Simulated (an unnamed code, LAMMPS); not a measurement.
## Gaps and forces of liquid Na2CO3 at 1140 K (192 atoms) up the ladder of functionals

What does exact exchange change in liquid Na2CO3 at 1140 K (192 atoms)?

Main program and level: unnamed code; Kohn-Sham DFT, PBE, PAW (set soft_2), plane waves.

## Step 1: The starting structure

The cell holds 192 atoms: 32 C, 96 O and 64 Na. Its edges and angles: a = 14.193 Å, b = 14.193 Å, c = 14.193 Å, α = 90.0°, β = 90.0°, γ = 90.0°. 64 Na+, 32 CO3 2- placed at random, at 1.97 g/cm³; overlaps pushed apart, then 10 ps at 1540 K with harmonic planar carbonate ions with charges +1 on C and -1 on O; Joung-Cheatham ions (J. Phys. Chem. B 112, 9020 (2008)); charges of ions scaled by 0.8. Snapshot after 20 ps at 1140 K and fixed volume. The starting density is a measured one.

Limits known from the start: The starting topology of bonds comes from the classical model, and needn't be the one that DFT or experiment would give. The Brillouin zone is sampled at Γ only, in a cell whose shortest periodic width is 14 Å.

## Step 2: How the cell was made

A classical potential supplies the starting structure, since it reaches far longer times than DFT.

This step: classical MD, harmonic planar carbonate ions with charges +1 on C and -1 on O; Joung-Cheatham ions (J. Phys. Chem. B 112, 9020 (2008)); charges of ions scaled by 0.8 (LAMMPS 22 Jul 2025 - Update 4).

Contents of in.lmp:

```
# liquid Na2CO3
units real
atom_style full
boundary p p p
bond_style harmonic
angle_style harmonic
dihedral_style opls
improper_style harmonic
special_bonds lj 0 0 0.5 coul 0 0 0.75
read_data data.lmp
neigh_modify delay 0 every 1 check yes one 4000
comm_modify cutoff 12.0
timestep 0.5
thermo_style custom step time temp pe press density
thermo_modify norm yes
# push overlapping molecules apart
pair_style soft 2.6
pair_coeff * * 0.0
variable a equal ramp(1,60)
fix ad all adapt 1 pair soft a * * v_a
velocity all create 1540 99973 mom yes dist gaussian
fix lim all nve/limit 0.03
fix lan all langevin 1540 1540 50 99974 zero yes
thermo 1000
run 3000 post no
unfix ad
pair_style lj/cut/coul/long 9.0
pair_modify mix arithmetic tail yes
pair_coeff 1 1 0.0860 3.4000   # C
pair_coeff 2 2 0.1553 3.1660   # O
pair_coeff 3 3 0.3526 2.1595   # Na
kspace_style pppm 1.0e-4
thermo 100
minimize 1e-5 1e-3 300 3000
# [... 15 lines left out ...]
compute msd all msd com yes
thermo 5000
fix md all nvt temp 1140 1140 100
run 20000 post no
print "== T1140: mean square displacement over the hold $(c_msd[4]:%.2f) A^2"
unfix md
uncompute msd
write_dump all custom T1140.dump id type xs ys zs modify sort id
```

On the command line:

```
$ lmp -in in.lmp -log none -nocite
```

Numbers of over 12 decimals in the logs are rounded to 6 here.

What it wrote:

```text
LAMMPS (22 Jul 2025 - Update 4)
Reading data file ...
  orthogonal box = (0 0 0) to (14.19262 14.19262 14.19262)
  192 atoms
  orthogonal box = (0 0 0) to (14.19262 14.19262 14.19262)
  96 bonds
  96 angles
  32 impropers
   Step          Time           Temp          PotEng         Press         Density
         0   0              1540           0.071204805    15339.031      1.9700007
      1000   500            1488.6571      3.3448737      37988.04       1.9700007
      2000   1000           1528.5131      3.4493108      43829.816      1.9700007
      3000   1500           1713.2187      3.267377       56909.139      1.9700007
PPPM initialization ...
  G vector (1/distance) = 0.31189627
  grid = 10 10 10
  estimated relative force accuracy = 5.916562e-05
   Step          Time           Temp          PotEng         Press         Density
[... 14 lines left out ...]
   Step          Time           Temp          PotEng         Press         Density
      2000   1000           1494.214      -51.463259      12899.324      1.9700007
      2500   1500           1489.7605     -51.42444       6936.5161      1.9700007
[... 4 lines left out ...]
   Step          Time           Temp          PotEng         Press         Density
[... 4 lines left out ...]
   Step          Time           Temp          PotEng         Press         Density
[... 2 lines left out ...]
     25000   24000          1166.3434     -52.601724      9727.4423      1.9700007
     30000   29000          1103.2694     -52.546806      12229.744      1.9700007
     35000   34000          968.81534     -52.437641      12830.824      1.9700007
     37000   36000          1032.7726     -52.971257     -7337.7486      1.9700007
== T1140: mean square displacement over the hold 26.65 A^2
```

The input also reads data.lmp (atoms, bonds and types; not printed here).

## Step 3: Plane-wave single point

The first run fixes the reference, at a cutoff of 420 eV.

Contents of input.yaml:

```yaml
crystal:
  lattice:
    - [14.19262, 0.0, 0.0]
    - [0.0, 14.19262, 0.0]
    - [0.0, 0.0, 14.19262]
  atoms:
    - { symbol: C, position: [0.48969, 0.00632, 0.59955] }
    - { symbol: O, position: [0.4058, 0.02326, 0.64036] }
    - { symbol: O, position: [0.547, 0.07391, 0.5884] }
    - { symbol: O, position: [0.50378, 0.9229, 0.57756] }
    - { symbol: C, position: [0.95316, 0.20614, 0.39094] }
    - { symbol: O, position: [0.01138, 0.23718, 0.33031] }
    - { symbol: O, position: [0.90801, 0.26923, 0.4362] }
    - { symbol: O, position: [0.93473, 0.11836, 0.41849] }
    - { symbol: C, position: [0.168, 0.49518, 0.77507] }
    - { symbol: O, position: [0.20535, 0.4051, 0.78264] }
    - { symbol: O, position: [0.18758, 0.54821, 0.70743] }
    - { symbol: O, position: [0.13109, 0.52749, 0.84723] }
    - { symbol: C, position: [0.80236, 0.60043, 0.95224] }
    - { symbol: O, position: [0.77333, 0.61108, 0.03755] }
    - { symbol: O, position: [0.88399, 0.5692, 0.94086] }
    - { symbol: O, position: [0.75179, 0.63614, 0.88106] }
    - { symbol: C, position: [0.95087, 0.31779, 0.71933] }
    - { symbol: O, position: [0.87035, 0.3498, 0.70759] }
    - { symbol: O, position: [0.00113, 0.3251, 0.64858] }
    - { symbol: O, position: [0.97744, 0.27182, 0.79292] }
    - { symbol: C, position: [0.75609, 0.76978, 0.16544] }
    - { symbol: O, position: [0.68467, 0.7325, 0.20912] }
    - { symbol: O, position: [0.83956, 0.76464, 0.20322] }
    - { symbol: O, position: [0.74121, 0.81377, 0.08873] }
    - { symbol: C, position: [0.16745, 0.08385, 0.62644] }
    - { symbol: O, position: [0.10618, 0.08282, 0.69742] }
    - { symbol: O, position: [0.17913, 0.01133, 0.57854] }
    - { symbol: O, position: [0.21817, 0.16063, 0.60656] }
    - { symbol: C, position: [0.47043, 0.55439, 0.92843] }
    - { symbol: O, position: [0.40895, 0.6163, 0.9659] }
    - { symbol: O, position: [0.44251, 0.47494, 0.90809] }
    - { symbol: O, position: [0.56706, 0.55763, 0.93311] }
    [... 154 atom lines left out ...]
    - { symbol: Na, position: [0.56647, 0.3704, 0.9078] }
    - { symbol: Na, position: [0.29139, 0.44028, 0.62942] }
    - { symbol: Na, position: [0.78947, 0.15951, 0.44639] }
    - { symbol: Na, position: [0.22806, 0.10428, 0.1016] }
    - { symbol: Na, position: [0.96534, 0.3948, 0.34729] }
    - { symbol: Na, position: [0.39809, 0.85193, 0.67136] }
kpoints:
  mp_grid: { grid: [1, 1, 1] }
hamiltonian:
  xc: pbe
scf:
  occupations: { method: gaussian, width: 0.025 }
output:
  forces: true
  stress: true
  populations: true
  dos:
    method: { smearing: { sigma: 0.08 } }
    de: 0.1
    projected: { site_lists: { C: [C], Na: [Na], O: [O] } }
  eigenvalues: true
  write_density: true
  write_potential: true
  volumetric_format: npy
```

On the command line:

```
$ dft run input.yaml --threads 5 --pin off --max-ram 81920MiB --backend cuda --events-out ev --progress --plain --runs-dir out
```

What it wrote:

```text
Engine: dft, x86_64-unknown-linux-gnu
Pseudopotentials: kind: paw
Pseudopotential: C, paw, valence charge 4, recommended cutoff 420 eV (normal), C.paw
Pseudopotential: O, paw, valence charge 6, recommended cutoff 420 eV (normal), O.paw
Pseudopotential: Na, paw, valence charge 9, recommended cutoff 420 eV (normal), Na.paw
[... 5 lines on functional and potentials left out ...]
device memory: the entry about to start is reckoned to put 7.8 GiB on a device that reports 21.2 GiB free
GPU FFT provider: cuFFT
GPU libraries: cuBLAS 13.8.2, cuFFT 12.4.0, cuSOLVER 12.3.4
Crystal: 192 atoms, lattice volume = 2858.826 Å³
Basis set: ecut = 420 eV, 55803 PW (Γ), exchange–correlation on 192×192×192 points (8 copies of the dense FFT grid, shifted against one another)
Bands: 832, of which v1, the nominal top of the filled ones, is band 640 counted from 1 (639 counted from 0)
Symmetry: 1 space group operations
Space group: P1 (ITA 1), of the structure as read, at distance tolerance 1.4e-4 Å
k-points: 1
[... 7 lines on functional and potentials left out ...]
Initial density: superposition of atomic densities (neutral atoms: chi_scale 0, normalization atom), corrected by the library's trained network
Initial wavefunctions: pseudopotential atomic-orbital guess
GPU buffer pool allocated for 884736 grid points (all kernels)
GPU transforms: local potential and band sums: pruned to the plane-wave sphere, on 96×96×96
Functional: x = pbe(κ = 0.804, μ = 0.219515), c = pbe(β = 0.066725)
SCF iter   1: F=—  HF=-157687.855831 eV  |F-HF|=—  |Δ(HF+E_count)|=         —  Δρ=2.60e-3  dr2=3.81e-1  ethr=1.77e-3  ⟨swp⟩=6.0  Hψ=3386  notcnv=0  defer=20
preconditioner: auto → Resta (q_TF=auto, 2.386 Å⁻¹)  ε∞=2.4  [insulator: Δε(μ)=1.990 eV  Ē_g=20.020 eV  σ=0.025 eV  W_gap=1.00  n_scr=690 (ndim 8)  ℏωp=23.6 eV  f_vac=0.260  D(μ)=0.00/eV (n_scr^D=0)  ε∞_Penn≈2.4]
SCF iter   2: F=—  HF=-157687.801791 eV  |F-HF|=—  |Δ(HF+E_count)|=   5.40e-2  Δρ=1.44e-3  dr2=9.18e-2  ethr=2.98e-5  ⟨swp⟩=2.0  Hψ=1472  notcnv=0  defer=187
SCF iter   3: F=—  HF=-157687.818918 eV  |F-HF|=—  |Δ(HF+E_count)|=   1.71e-2  Δρ=8.24e-4  dr2=3.24e-2  ethr=7.17e-6  ⟨swp⟩=3.0  Hψ=1155  notcnv=0  defer=187
SCF iter   4: F=—  HF=-157687.816749 eV  |F-HF|=—  |Δ(HF+E_count)|=   2.17e-3  Δρ=3.17e-4  dr2=4.11e-3  ethr=2.53e-6  ⟨swp⟩=2.0  Hψ=1002  notcnv=0  defer=187
SCF iter   5: F=—  HF=-157687.817798 eV  |F-HF|=—  |Δ(HF+E_count)|=   1.05e-3  Δρ=1.60e-4  dr2=6.93e-4  ethr=3.21e-7  ⟨swp⟩=3.0  Hψ=1198  notcnv=0  defer=187
SCF iter   6: F=—  HF=-157687.818192 eV  |F-HF|=—  |Δ(HF+E_count)|=   3.94e-4  Δρ=6.33e-5  dr2=1.10e-4  ethr=5.42e-8  ⟨swp⟩=3.0  Hψ=1153  notcnv=0  defer=187
SCF iter   7: F=—  HF=-157687.826460 eV  |F-HF|=—  |Δ(HF+E_count)|=   8.27e-3  Δρ=2.62e-5  dr2=1.90e-5  ethr=8.62e-9  ⟨swp⟩=3.0  Hψ=1316  notcnv=0  defer=187
SCF iter   8: F=—  HF=-157687.826931 eV  |F-HF|=—  |Δ(HF+E_count)|=   4.70e-4  Δρ=1.10e-5  dr2=3.40e-6  ethr=1.48e-9  ⟨swp⟩=3.0  Hψ=1415  notcnv=0  defer=187
SCF iter   9: F=—  HF=-157687.826934 eV  |F-HF|=—  |Δ(HF+E_count)|=   3.84e-6  Δρ=3.87e-6  dr2=4.62e-7  ethr=2.66e-10  ⟨swp⟩=3.0  Hψ=1222  notcnv=0  defer=187
SCF iter  10: F=—  HF=-157687.826935 eV  |F-HF|=—  |Δ(HF+E_count)|=   6.28e-7  Δρ=2.35e-6  dr2=1.47e-7  ethr=7.81e-12  ⟨swp⟩=17.0  Hψ=6938  notcnv=0
SCF iter  11: F=-157687.826935 eV  HF=-157687.826935 eV  |F-HF|=1.08e-8  |Δ(HF+E_count)|=   3.70e-8  Δρ=7.36e-7  dr2=1.50e-8  ethr=7.81e-12  ⟨swp⟩=12.0  Hψ=6635  notcnv=0
SCF 1 converged in 11 iterations: F = -157687.826935 eV  dr2 = 1.50e-8
  greatest PAW one-centre occupation: 0.999 electrons in one spin orbital (limit 2), on the Na atom at site 159 (counted from 0), in its partial waves of l = 0
WARN: The input density's exchange-correlation potential varies sharply where the density is thin. Do not read a vacuum level from v_tot or v_xc, or from such a field of the output density. On a cell that repeats whose density bears no net charge and no dipole along the vacuum's axis use v_es (v_loc + v_h of the components); [...]
SCF converged after 11 iterations
Free energy (F): -157687.826935 eV
Harris-Foulkes:  -157687.826935 eV  (|F-HF|=1.08e-8)
Internal energy: -157687.826935 eV  (E = F + TS)
E sigma→0 (E₀):  -157687.826935 eV
Fermi energy:    3.898702 eV
--- Per-component energies (eV) ---
  E_band       = -18162.897686
  E_kinetic    = 27601.267483
  E_local      = -144025.633171  (includes V_loc(G=0)·N_el)
  E_nonlocal   = 12878.077092
  E_hartree    = 52890.290276
  E_xc         = -11130.204755
  E_vxc        = -14162.036678  (∫ρ·V_xc dr)
  E_paw        = -35231.591170  (= ΣΔE_a)
  E_vpaw       = -6235.387969  (= ΣTr[D̂ρ^β])
  E_aug_tail   = 0.236941  (compensation charges beyond the density's cutoff)
  E_ewald      = -60670.269631
  E_smearing   = -0.000000  (= −TS)
  E_closure    = 0.000000  (closes the sum)
  Σ components = -157687.826935   (vs F -157687.826935, Δ=0.00e0)
--- Forces (eV/Å), atoms counted from 1 ---
  atom   1  C     -3.34338370     0.11621911     1.55009173
  atom   2  O      0.10608796     0.39629015    -0.79463006
  atom   3  O      0.67365036     1.22880148    -0.40675543
  atom   4  O      1.40535286    -1.95740709    -1.36094065
  atom   5  C     -1.39529766    -1.58767397     1.62687847
  atom   6  O      1.71667219    -1.41944194    -1.66379102
  atom   7  O     -1.53479284     1.92244625     1.17161824
  atom   8  O      1.95734782     0.48770449    -2.09671638
  atom   9  C      2.32222382    -2.61206623     1.39176066
  atom  10  O     -0.24030044     1.59567824    -1.15854540
  atom  11  O      0.19900609     0.68438217    -2.99031841
  atom  12  O     -2.57687060     0.98566069     1.65677723
  atom  13  C     -1.05005955     2.05034307     0.56487070
  atom  14  O     -1.24282303    -0.19095112     0.67349052
[...]
atom 191  Na     0.07099442    -0.10596685     0.09051856
  atom 192  Na     0.15524229    -0.43041815     0.39210184
  max |Σ_I F_I| component: 1.22e-4 eV/Å
--- Stress (GPa, compression-positive) ---
        3.335515      -0.068668      -0.060916
       -0.068668       2.669437       0.443526
       -0.060916       0.443526       3.378947
  P = ⅓ Tr σ = 3.1280 GPa (31.280 kbar)
--- Band table (eV) ---
  k-point 0: bands = ["-50.2188", "-49.9299", "-49.6935", "-49.4991", [... 816 levels ...], "12.5247", "12.5801", "12.5992", "12.6213", "12.6369", "12.6870", "12.7134", "12.7296", "12.7499", "12.7776", "12.8095", "12.8431"]
--- Löwdin populations: 192 sites ---
  site symbol       q [e]
     0      C      3.3769
     1      O      6.7211
     2      O      6.6437
[...]
191     Na      8.2092
  spilling = 0.006686 (of n_electrons = 1280.000000)
```

The job ended after 4.4 s (1 × NVIDIA H100 80GB HBM3 with 5 threads of AMD EPYC 7R13 (Zen 3), shared host; peak memory 1.4 GiB).

That memory is the host's; the program planned up to 7.8 GiB on the GPU.

The program notes that the exchange-correlation potential is rough where the density is thin.

Read from the output:

| Property | Result |
| --- | --- |
| free energy | -157687.8269 eV |
| free energy per atom | -821.2908 eV/atom |
| SCF cycles | 11 |
| pressure | 3.128 GPa |
| r.m.s. force component | 2.089 eV/Å |
| longest force | 15.28 eV/Å |
| Fermi energy | 3.899 eV |
| gap (highest filled to lowest empty level) | 1.595 eV |
| spilling of the projection | 0.006686 |

The r.m.s. force component of 2.1 eV/Å and the pressure of 3.1 GPa set the scale for the differences below.

(Continued in part 2 of 4.)

[Logs are printed without paths, hosts, clocks, repeated set-up lines and the standing remarks that a program may print on its own settings, such as how far it seeks lower states.]

[Hosts, paths, dates, database ids (printed as entryN), source tags and the programs' standing remarks are cut or masked in the printed files.]
